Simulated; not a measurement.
# Angle-resolved view of the (100) face of hcp Be (16-atom slab), part 2 of 3

Wanted: the bands by layer, the work function or ionisation potential, and valence spectra of the (100) face of hcp Be (16-atom slab).

DFT, PBEsol, plane-wave PAW, default files, scalar-relativistic.

So far, work function, upper face (eV): step 3 (relaxing the atoms) 4.57.

## 4. Layer-resolved bands, DOS and potential

This is the main run. States are solved along the surface zone's path and weighed by where they lie along the normal, since photoemission sees the top layers.

input.yaml

```yaml
crystal:
  lattice:
    - [2.2853, 0.0, 0.0]
    - [0.0, 3.5842, 0.0]
    - [0.0, 0.0, 28.5136042721]
  atoms:
    - { symbol: Be, position: [0.5, 0.25, 0.7460548176] }
    - { symbol: Be, position: [1.0, 0.75, 0.7292554297] }
    - { symbol: Be, position: [1.0, 0.25, 0.680188817] }
    - { symbol: Be, position: [0.5, 0.75, 0.6612804956] }
    - { symbol: Be, position: [0.5, 0.25, 0.6131515042] }
    - { symbol: Be, position: [1.0, 0.75, 0.5925466] }
    - { symbol: Be, position: [1.0, 0.25, 0.5462733] }
    - { symbol: Be, position: [0.5, 0.75, 0.52313665] }
    - { symbol: Be, position: [0.5, 0.25, 0.47686335] }
    - { symbol: Be, position: [1.0, 0.75, 0.4537267] }
    - { symbol: Be, position: [1.0, 0.25, 0.4074534] }
    - { symbol: Be, position: [0.5, 0.75, 0.3868484958] }
    - { symbol: Be, position: [0.5, 0.25, 0.3387195044] }
    - { symbol: Be, position: [1.0, 0.75, 0.319811183] }
    - { symbol: Be, position: [1.0, 0.25, 0.2707445703] }
    - { symbol: Be, position: [0.5, 0.75, 0.2539451824] }
kpoints:
  mp_grid: { grid: [16, 10, 1] }
scf:
  occupations: { method: fermi_dirac, width: 0.05 }
  n_extra_bands: 13
hamiltonian:
  xc: pbesol
  pseudopotentials: { kind: paw }
output:
  forces: true
  write_potential: true
  volumetric_format: []
  efg: { contact_densities: true }
  dos:
    projected: true
    de: 0.05
    e_range: [-30, 12]
    method: { smearing: { sigma: 0.15, scheme: gaussian } }
  eigenstates:
    kpoints:
      - [0.5, 0.0, 0.0]
      - [0.45, 0.0, 0.0]
      - [0.4, 0.0, 0.0]
      - [0.35, 0.0, 0.0]
      - [0.3, 0.0, 0.0]
      - [0.25, 0.0, 0.0]
      # [... 28 more points ...]
      - [0.5, 0.125, 0.0]
      - [0.5, 0.0625, 0.0]
    e_range: [-8.0, 4.0]
    unfold:
      supercell_matrix: [[1, 0, 0], [0, 1, 0], [0, 0, 1]]
      layers:
        axis: 3
        edges: [0.113661, 0.329265, 0.424679, 0.575321, 0.670734, 0.886337]
```

On the command line:

```sh
$ dft run input.yaml --threads 4 --pin off --max-ram 10240MiB --backend cpu --events-out ev --progress --plain --runs-dir out
```

Numbers of over 12 decimals in the logs are rounded to 6 here.

What it wrote:

```text
[...]
Crystal: 16 atoms, lattice volume = 233.554 Å³
Basis set: ecut = 420 eV, 4531 PW (Γ), exchange–correlation on 32×48×384 points (8 copies of the dense FFT grid, shifted against one another)
Bands: 29, of which v1, the nominal top of the filled ones, is band 16 counted from 1 (15 counted from 0)
Symmetry: 8 space group operations
[...]
k-points: 54 of 160
[...]
SCF iter   1: F=—  HF=-1443.525348 eV  |F-HF|=—  |Δ(HF+E_count)|=         —  Δρ=2.99e-3  dr2=6.05e-1  ethr=1.77e-3  ⟨swp⟩=12.4  Hψ=14610  notcnv=0  defer=102
[...]
SCF iter   8: F=-1443.496256 eV  HF=-1443.496256 eV  |F-HF|=4.62e-9  |Δ(HF+E_count)|=   6.65e-9  Δρ=1.66e-6  dr2=3.50e-8  ethr=3.13e-10  ⟨swp⟩=22.7  Hψ=15110  notcnv=0
SCF 1 converged in 8 iterations: F = -1443.496256 eV  dr2 = 3.50e-8
[...]
SCF converged after 8 iterations
Free energy (F): -1443.496256 eV
[...]
Internal energy: -1443.480152 eV  (E = F + TS)
E sigma→0 (E₀):  -1443.488204 eV
Entropy (-TS):   -0.016104 eV (-1.007 meV/atom)
Fermi energy:    2.261062 eV
[...]
--- Forces (eV/Å), atoms counted from 1 ---
  atom   1  Be     0.00000000     0.00000000    -0.03688232
  atom   2  Be     0.00000000     0.00000000    -0.02881507
  atom   3  Be    -0.00000000     0.00000000     0.00376263
  atom   4  Be    -0.00000000     0.00000000     0.01685948
  atom   5  Be    -0.00000000     0.00000000     0.03531699
  atom   6  Be    -0.00000000    -0.00000000     0.00868601
  atom   7  Be     0.00000000     0.00000000    -0.17345546
  atom   8  Be     0.00000000     0.00000000    -0.03591503
  atom   9  Be    -0.00000000    -0.00000000     0.03591503
  atom  10  Be    -0.00000000    -0.00000000     0.17345546
  atom  11  Be     0.00000000     0.00000000    -0.00868601
  atom  12  Be     0.00000000    -0.00000000    -0.03531699
  atom  13  Be     0.00000000    -0.00000000    -0.01685948
  atom  14  Be     0.00000000    -0.00000000    -0.00376263
  atom  15  Be    -0.00000000    -0.00000000     0.02881507
  atom  16  Be    -0.00000000    -0.00000000     0.03688232
  max |Σ_I F_I| component: 1.39e-17 eV/Å
--- PAW observables at the nuclei: V_zz in 10²¹ V/m², potentials from the cell's mean, atoms counted from 1 ---
  atom   1  Be V_zz =    +0.775809   η = 0.2010   by run symmetry: allowed
            electrostatic potential = -236.534768 V   contact ρ = 236.041346 e/Å³
  atom   2  Be V_zz =    +0.229552   η = 0.1304   by run symmetry: allowed
            electrostatic potential = -237.118325 V   contact ρ = 235.828208 e/Å³
  atom   3  Be V_zz =    +0.082213   η = 0.2930   by run symmetry: allowed
            electrostatic potential = -236.693976 V   contact ρ = 235.812893 e/Å³
  atom   4  Be V_zz =    -0.075144   η = 0.7132   by run symmetry: allowed
            electrostatic potential = -236.639311 V   contact ρ = 235.672338 e/Å³
  atom   5  Be V_zz =    +0.004201   η = 0.6495   by run symmetry: allowed
            electrostatic potential = -236.643922 V   contact ρ = 235.704185 e/Å³
  atom   6  Be V_zz =    +0.083337   η = 0.5523   by run symmetry: allowed
            electrostatic potential = -236.436590 V   contact ρ = 235.666839 e/Å³
  atom   7  Be V_zz =    +0.030421   η = 0.1122   by run symmetry: allowed
            electrostatic potential = -236.513904 V   contact ρ = 235.671685 e/Å³
  atom   8  Be V_zz =    +0.059064   η = 0.6230   by run symmetry: allowed
            electrostatic potential = -236.400324 V   contact ρ = 235.661102 e/Å³
  atom   9  Be V_zz =    +0.059064   η = 0.6230   by run symmetry: allowed
            electrostatic potential = -236.400324 V   contact ρ = 235.661102 e/Å³
  atom  10  Be V_zz =    +0.030421   η = 0.1122   by run symmetry: allowed
            electrostatic potential = -236.513904 V   contact ρ = 235.671685 e/Å³
  atom  11  Be V_zz =    +0.083337   η = 0.5523   by run symmetry: allowed
            electrostatic potential = -236.436590 V   contact ρ = 235.666839 e/Å³
  atom  12  Be V_zz =    +0.004201   η = 0.6495   by run symmetry: allowed
            electrostatic potential = -236.643922 V   contact ρ = 235.704185 e/Å³
  atom  13  Be V_zz =    -0.075144   η = 0.7132   by run symmetry: allowed
            electrostatic potential = -236.639311 V   contact ρ = 235.672338 e/Å³
  atom  14  Be V_zz =    +0.082213   η = 0.2930   by run symmetry: allowed
            electrostatic potential = -236.693976 V   contact ρ = 235.812893 e/Å³
  atom  15  Be V_zz =    +0.229552   η = 0.1304   by run symmetry: allowed
            electrostatic potential = -237.118325 V   contact ρ = 235.828208 e/Å³
  atom  16  Be V_zz =    +0.775809   η = 0.2010   by run symmetry: allowed
            electrostatic potential = -236.534768 V   contact ρ = 236.041346 e/Å³
--- Band table (eV; the first three rows and the last of 54) ---
  k-point 0: bands = [... 12 lower, 0.0146, 0.6862, 1.1969, 2.3452, 2.5456, 3.3307, 3.4025, 3.4803, ... 9 higher]
  k-point 1: bands = [... 12 lower, -0.5980, 0.3943, 0.6738, 1.3733, 3.0953, 3.3650, 4.0793, 4.2168, ... 9 higher]
  k-point 2: bands = [... 12 lower, -1.0001, -0.8040, 0.2180, 0.3675, 2.8427, 3.0779, 4.8319, 5.1269, ... 9 higher]
  k-point 53: bands = [... 12 lower, -0.6174, -0.6174, -0.2804, -0.2804, 4.0379, 4.0379, 4.0578, 4.0578, ... 9 higher]
```

The job ended after 13 s (4 threads of Arm Neoverse V2, shared host; peak memory 0.72 GiB; 50 s of CPU time).

Numbers from this step:

- free energy: -1443.4963 eV
- energy at zero smearing: -1443.4882 eV
- smearing term TS: 0.01610 eV
- Fermi energy: 2.261 eV
- zero of energy: Fermi level
- share of occupied states in no projected shell: 0.364 of the occupied states in the window
- DOS at the Fermi level: 1.928 states/eV/cell
- work function, upper face: 4.577 eV
- work function, lower face: 4.577 eV

A(k,E), total over k along the path and E. Zero: Fermi level.

Ten even steps from '_' (0.0 eV⁻¹) to '@' (18.1 eV⁻¹), each cell a mean:
```
--______....____________--..____................____..--------::..::::----
____..__..::____..____::..______________________......--::--------::..____
__::..::....==----------____________________________::......______________
__..::....==::::::::::....______________________....______________________
..__....::..__....____..__....______________....______________________....
__..::::::__..____....________....________..__________________________..__
..____::::..______________________........__________________________......
____..::________..______________________________..________________::______
__..__......____....__....____________________..__..____________::....____
..__......______________....______________....____..::________::::........
....____....________..______..____........______..__::::....::--..........
____..____........____________....____________..__..::----::--::........__
....________....................____________..__....__--..==--::..........
____..________..::::............________....__....__..::@@--..____________
____..____________..::::..__________....____....__..::::::==--::__________
..::____________________......____..______..____......--____--::::::......
::____________________________....__......____..__..::________::--::::::::
--________________________::..____..________..__..::::____________::------
__..________________________......____......__....::______________________
__..________________________....__....______........______________________
______________________________......__..........::________________________
____..________________________..........__....--__________________________
```
Columns: k along the path (Å⁻¹) from 0 to 4.50 (not evenly spaced); rows upwards: E (eV) from -7.7 to 2.65.

A(k,E), top over k along the path and E. Zero: Fermi level.

Ten even steps from '_' (0.00 eV⁻¹) to '@' (2.64 eV⁻¹), each cell a mean:
```
::....__::==__..________--__________............__..::--------::......::::
____::..====....::..__--________________________::::................______
__::..==--..++====++++::__________________________________________________
__..--::..--..........::==::__________________..::..______________________
..__::..::..__..::..__..__--==______________----______________________....
..::::::--....____..::______..==--______::++..______________________......
..____--....__..______..________::++++++==__________________________::....
..__::....__........____________________________--________________--......
__..__..::....__..........__________________::--__::____________==....____
..__..::..........______..::______________==::____..--______..==::........
....____::::....__........__::....--======..____::..--++--++++--..........
____--____::--::..________....--==::..________..__..::**@@##++::..________
::==________::::::::::::::::::..____________..__......::..::----==------::
::____________::------------::..__________..__......::::**--..____....::::
____..____________::::::::..________....____....__::::::..::----..________
..::__..________________........__..______::..__::::::::____..::----::::..
--....________________________....__..::::____::__..::__________..::::----
..________________________......__..______..::__::::..______________......
__......__..________________....::......::..__--::..______________________
________..__..________________..__......__..--::..________________________
____....__..______________..____......::--::::....________________________
______....__..________________......::....::....__________________________
```
Columns: k along the path (Å⁻¹) from 0 to 4.50 (not evenly spaced); rows upwards: E (eV) from -7.7 to 2.65.

A(k,E), middle over k along the path and E. Zero: Fermi level.

Values in eV⁻¹, 12 rows by 16 columns, each cell a mean:
```
0.86 0.40 0.46 0.20 0.15 1.03 0.41 0.64 0.80 0.75 0.70 1.12 1.72 2.20 2.02 1.54
0.60 0.84 1.72 1.53 1.51 0.37 0.02 0.02 0.02 0.02 0.24 1.39 1.45 0.71 0.17 0.08
0.49 1.04 0.70 0.65 0.55 0.16 0.10 0.01 0.01 0.10 0.32 0.12 0.05 0.05 0.05 0.44
0.38 0.89 0.68 0.22 0.23 0.08 0.03 0.08 0.08 0.05 0.05 0.04 0.03 0.03 0.36 0.41
0.44 0.82 0.38 0.52 0.51 0.30 0.02 0.01 0.01 0.09 0.36 0.18 0.03 0.13 0.51 0.33
0.70 0.61 0.51 0.34 0.37 0.47 0.24 0.08 0.13 0.13 0.37 0.47 0.06 0.69 0.89 0.70
0.41 0.11 0.53 0.47 0.39 0.41 0.35 0.13 0.05 0.38 0.50 1.09 0.98 1.47 0.55 0.45
0.23 0.43 0.10 0.67 0.63 0.52 0.51 0.58 0.78 0.54 0.53 0.94 3.11 0.61 0.20 0.20
0.70 0.21 0.24 0.07 0.30 0.51 0.34 0.54 0.36 0.54 0.52 1.09 0.63 1.63 1.01 0.68
1.00 0.25 0.21 0.35 0.19 0.58 0.71 0.43 0.39 0.47 0.62 0.80 0.05 0.32 1.33 1.61
0.42 0.31 0.23 0.14 0.25 0.14 0.75 0.58 0.51 0.59 1.02 0.33 0.02 0.03 0.06 0.13
0.18 0.46 0.23 0.22 0.29 0.28 0.45 0.62 0.66 0.82 0.92 0.02 0.01 0.01 0.02 0.02
```
Columns: k along the path (Å⁻¹) from 0 to 4.50 (not evenly spaced); rows upwards: E (eV) from -7.7 to 2.65.

Peaks of A(k,E) at the labelled points: for each region the eleven nearest the zero at most, each over 6 % of that point's highest, and the highest may be left out; weight and spread sum the levels within three half widths or 0.3 eV, so near peaks share levels. Peaks of the spectral function, the first 40 of 92 rows:

```
point  weight on  E (eV)  A (1/eV)  weight near the peak  rms spread of levels (eV)
    X      total   -3.32     4.551                     2                      0.115
    X      total   -2.64      4.24                     1                          0
    X      total   -2.18     4.231                     1                          0
    X      total   -1.66     4.197                     1                          0
    X      total   -1.02     4.156                     1                          0
    X      total   -0.38     4.151                     1                          0
    X      total    0.26     4.225                     1                          0
    X      total    0.72     4.165                     1                          0
    X      total    2.52     10.18                     3                      0.045
    X        top   -3.32     1.663                 0.707                      0.115
    X        top   -2.64     0.409                 0.088                          0
    X        top   -2.18     0.676                  0.16                          0
    X        top   -1.66     0.692                 0.164                          0
    X        top   -1.02     0.812                 0.196                          0
    X        top   -0.38     0.967                 0.235                          0
    X        top    0.26     0.761                 0.178                          0
    X        top    0.72     0.909                 0.221                          0
    X        top    2.58     1.124                 0.726                      0.144
    X     middle   -3.32     0.324                   0.2                      0.102
    X     middle   -2.64     1.572                 0.377                          0
    X     middle   -2.18     1.859                 0.452                          0
    X     middle   -1.66     1.012                 0.236                          0
    X     middle   -1.02     0.776                 0.183                          0
    X     middle   -0.38     0.836                 0.198                          0
    X     middle    0.26     1.304                 0.313                          0
    X     middle    0.72     1.013                  0.24                          0
    X     middle     2.5     4.684                 1.353                      0.042
    Γ      total   -3.56     4.559                     1                          0
    Γ      total   -3.14     4.251                     1                          0
    Γ      total   -2.24     4.124                     1                          0
    Γ      total   -1.58     4.182                     1                          0
    Γ      total   -1.06     4.164                     1                          0
    Γ      total    0.08     4.649                     2                        0.1
    Γ      total    0.28     4.726                     2                        0.1
    Γ      total    1.14      8.78                     3                      0.061
    Γ      total     1.5     8.674                     4                      0.169
    Γ      total    1.68     5.564                     3                      0.092
    Γ        top   -3.56     1.575                 0.367                          0
    Γ        top   -3.14     0.993                  0.23                          0
    Γ        top   -2.24     1.002                 0.245                          0
```

The DOS has structure finer than the step of the table below, so its rows give means over 0.5 eV, whole bins alone (the curve runs from -13.0 to 3.92 eV). Peaks (eV: height): total -8.07: 2.86, -5.17: 4.08, -3.98: 4.58, -3.27: 5.06, -2.27: 4.98, 2.02: 5.49, 2.52: 6.52; Be 2s -8.07: 2.72, -6.97: 2.82, -5.97: 3.02, -5.17: 3.23, -4.47: 2.70, -3.98: 2.78, -3.27: 2.58; Be 2p* -2.08: 3.22, 2.52: 4.56.

* holds the states left over by the projection beside any projected weight of its own. DOS against E, zero at the Fermi level; means over each step; values in states/eV/cell:

```
E (eV)    total    Be 2s   Be 2p*
 -12.0        0        0        0
 -11.5  0.00935  0.00927   8.3e-5
 -11.0    0.403    0.399  0.00410
 -10.5    0.937    0.924   0.0122
 -10.0     1.30     1.28   0.0226
  -9.5     1.61     1.57   0.0365
  -9.0     1.82     1.76   0.0531
  -8.5     2.03     1.96   0.0759
  -8.0     2.51     2.39    0.122
  -7.5     2.37     2.23    0.147
  -7.0     2.85     2.62    0.234
  -6.5     2.87     2.57    0.298
  -6.0     3.17     2.73    0.440
  -5.5     3.40     2.77    0.636
  -5.0     3.62     2.75    0.873
  -4.5     3.77     2.46     1.30
  -4.0     4.09     2.38     1.71
  -3.5     4.36     2.31     2.05
  -3.0     4.46     2.08     2.38
  -2.5     4.60     1.85     2.74
  -2.0     4.52     1.44     3.09
  -1.5     3.39    0.862     2.53
  -1.0     2.79    0.558     2.23
  -0.5     2.15    0.491     1.66
   0.0     1.97    0.602     1.37
   0.5     2.18    0.624     1.56
   1.0     2.77    0.717     2.06
   1.5     2.91    0.988     1.93
   2.0     4.91     1.96     2.95
   2.5     5.77     1.67     4.10
   3.0     4.00     1.03     2.97
   3.5     4.07    0.976     3.09
```

[end of part 2 of 3]

[Logs are printed without paths, hosts, clocks, repeated set-up lines and the standing remarks that a program may print on its own settings, such as how far it seeks lower states.]

[Hosts, paths, dates, database ids (printed as entryN), source tags and the programs' standing remarks are cut or masked in the printed files.]

[Maps of the electrostatic potential energy from the program leave out the sawtooth potential of an applied field or a dipole correction, so their vacuum need not be flat; work functions include it.]
